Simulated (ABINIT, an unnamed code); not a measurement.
## A GW run on GeS (Pnma) in ABINIT, with inputs changed

Aim: change inputs of a GW run on GeS (Pnma) and see what moves.

Calculated with ABINIT 10.8.3; PBE and many-body steps on it, plane waves.

This is a report of a sequence of runs, with most program output left out.

**1. The starting structure**

The structure is orthorhombic, space group Pnma (No. 62). The conventional cell has a = 10.481 Å, b = 3.646 Å, c = 4.299 Å, α = 90.00°, β = 90.00°, γ = 90.00°. Nearest to Ge lie 3 S at 2.44 to 2.45 Å. Nearest to S lie 3 Ge at 2.44 to 2.45 Å. Farther neighbours and most contacts between anions are not listed.

The cell and positions come from the Crystallography Open Database and are kept as given unless a step says otherwise.

**2. Screening, 1×4×4 mesh, 111 bands, screening to 114.3 eV**

This step: ABINIT 10.8.3; RPA screening on PBE, plane waves, norm-conserving pseudopotentials.

The RPA dielectric matrix is built and inverted for each q.

run.abi reads:

```
acell 3*1.0 Angstrom
rprim 
  10.481000000000 0.000000000000 0.000000000000
  0.000000000000 3.646000000000 0.000000000000
  0.000000000000 0.000000000000 4.299000000000
ntypat 2
znucl 32 16
natom 8
typat 1 1 1 1 2 2 2 2
xred 
  0.122100000000 0.250000000000 0.127700000000
  0.377900000000 0.750000000000 0.627700000000
  0.622100000000 0.250000000000 0.372300000000
  0.877900000000 0.750000000000 0.872300000000
  0.849500000000 0.250000000000 0.502300000000
  0.650500000000 0.750000000000 0.002300000000
  0.349500000000 0.250000000000 0.997700000000
  0.150500000000 0.750000000000 0.497700000000
pp_dirpath "pseudos"
pseudos "Ge.upf, S.upf"
ecut 56
ngkpt 1 4 4
nshiftk 1
shiftk 0 0 0
kptopt 1
chksymbreak 0
istwfk *1
occopt 1
irdwfk 1
optdriver 3
nband 111
ecuteps 4.2
inclvkb 2
awtr 1
symchi 1
indata_prefix "in"
outdata_prefix "out"
tmpdata_prefix "tmp"
```

The run is started by

```
$ OMP_NUM_THREADS=1 mpirun -n 8 abinit run.abi > log
```

Run time: 69 s. Hardware: 8 MPI ranks of AMD EPYC 9R45, shared host; peak memory 10 GiB.

Numbers from this step:

| Property | Result |
| --- | --- |
| ε∞ with local fields, on this mesh, along the program's q direction | 11.76 |
| the same without local fields | 13.66 |
| plasma frequency | 30.66 eV |
| plane waves in the screening matrix | 455 |

Local fields lower ε∞ by 14 %. On a Γ-centred mesh this coarse the value itself is usually too large, while a short band sum pulls it down.

**3. Base**

The self-energy is evaluated for the states that the input lists, and the levels follow from it, in one-shot runs by the linearised quasiparticle equation.

This step: G0W0 on PBE, plane waves, norm-conserving pseudopotentials.

run.abi: that of step 2 with these lines changed.

```diff
@@ -29,8 +29,15 @@
 irdwfk 1
-optdriver 3
+optdriver 4
 nband 111
+gwcalctyp 0
+ecutsigx 56
+symsigma 1
+nkptgw 1
+kptgw 
+  0.0000000000 0.0000000000 0.0000000000
+bdgw 
+  55 58
 ecuteps 4.2
-inclvkb 2
-awtr 1
-symchi 1
+irdscr 1
+ppmodel 1
 indata_prefix "in"
```

The job ended after 8.2 s (8 MPI ranks; peak memory 4 GiB).

Numbers from this step:

```yaml
g0w0_gap_on_the_points_computed: 1.708 eV
starting_gap_on_the_mesh: 1.130 eV
k_of_the_valence_top: 0, 0, 0
k_of_the_conduction_bottom: 0, 0, 0
z_at_the_valence_top: 0.778
z_at_the_conduction_bottom: 0.798
least_direct_g0w0_gap_on_the_computed_points: 1.708 eV
```

The gap on the mesh goes from 1.13 eV to 1.71 eV, a correction of +0.58 eV.

**4. Exchange cutoff**

run.abi: that of step 3 with these lines changed.

```diff
@@ -32,3 +32,3 @@
 gwcalctyp 0
-ecutsigx 56
+ecutsigx 8.4
 symsigma 1
```

Run time: 7.5 s. Hardware: 8 MPI ranks; peak memory 4.1 GiB.

This step gave:

| Quantity | Value |
| --- | --- |
| G0W0 gap on the points computed | 1.851 eV |
| starting gap on the mesh | 1.130 eV |
| k of the valence top | 0, 0, 0 |
| k of the conduction bottom | 0, 0, 0 |
| Z at the valence top | 0.778 |
| Z at the conduction bottom | 0.798 |
| least direct G0W0 gap on the computed points | 1.851 eV |

**5. Contour deformation on a plasmon-pole file**

run.abi: that of step 4 with these lines changed.

```diff
@@ -31,4 +31,4 @@
 nband 111
-gwcalctyp 0
-ecutsigx 8.4
+gwcalctyp 2
+ecutsigx 56
 symsigma 1
@@ -41,3 +41,2 @@
 irdscr 1
-ppmodel 1
 indata_prefix "in"
```

Elapsed: 5.4 s, on 8 MPI ranks; peak memory 1.1 GiB.

The run stopped with an error after 5.4 s.

The fault put into this input: contour deformation on a plasmon-pole file.

**6. Side by side**

Times are wall times on 8 MPI ranks of AMD EPYC 9R45, shared host, good to a factor of about two. A run's time includes the screening step that it read.

```tsv
run	mesh	bands	screening cutoff (eV)	DFT gap (eV)	gap on the mesh (eV)	direct (eV)	ε∞ used	time
base	1×4×4	111	114.3	1.130	1.708	1.708	11.76	78 s
exchange cutoff	1×4×4	111	114.3	1.130	1.851	1.851	11.76	77 s
```

**7. Summary of results**

```
base            : 1.708 eV
exchange cutoff : 1.851 eV
known limits    : not at the basis limit; no spin-orbit coupling; coarse k mesh
```

In words: Exchange cutoff: +0.143 eV against base (keys changed: ecutsigx). Bands and cutoff are finite, so the gap is not at the basis limit. The miss can reach some tenths of an eV and take either sign; the mesh is an error of its own. In the G0W0 runs levels were corrected at 1 k point alone, so a gap called «on the mesh» is the least over those, and an edge elsewhere would be missed. The 1×4×4 mesh is coarse for this cell, which bears on the long-range parts of exchange and screening. The many-body steps are scalar-relativistic: spin-orbit coupling is not in them.

[Paths, hosts, dates, memory and timing lines, banners, echoed tables and standing remarks are left out of the program output.]

[Logs are printed without paths, hosts, clocks, repeated set-up lines and the standing remarks that a program may print on its own settings, such as how far it seeks lower states.]

[Runs of the session that timed out or met a known fault of the program may be left out.]

[Hosts, paths, dates, database ids (printed as entryN), source tags and the programs' standing remarks are cut or masked in the printed files.]

[G0W0 gaps are taken among the corrected bands and points alone; a level outside them can change the order at an edge.]

[Where the unnamed code stands beside ABINIT at settings called matched, ABINIT's density can come from a denser mesh and the files from another edition; pairs whose starting gaps differed by over 0.03 eV were left out, so agreement reads better than it is.]
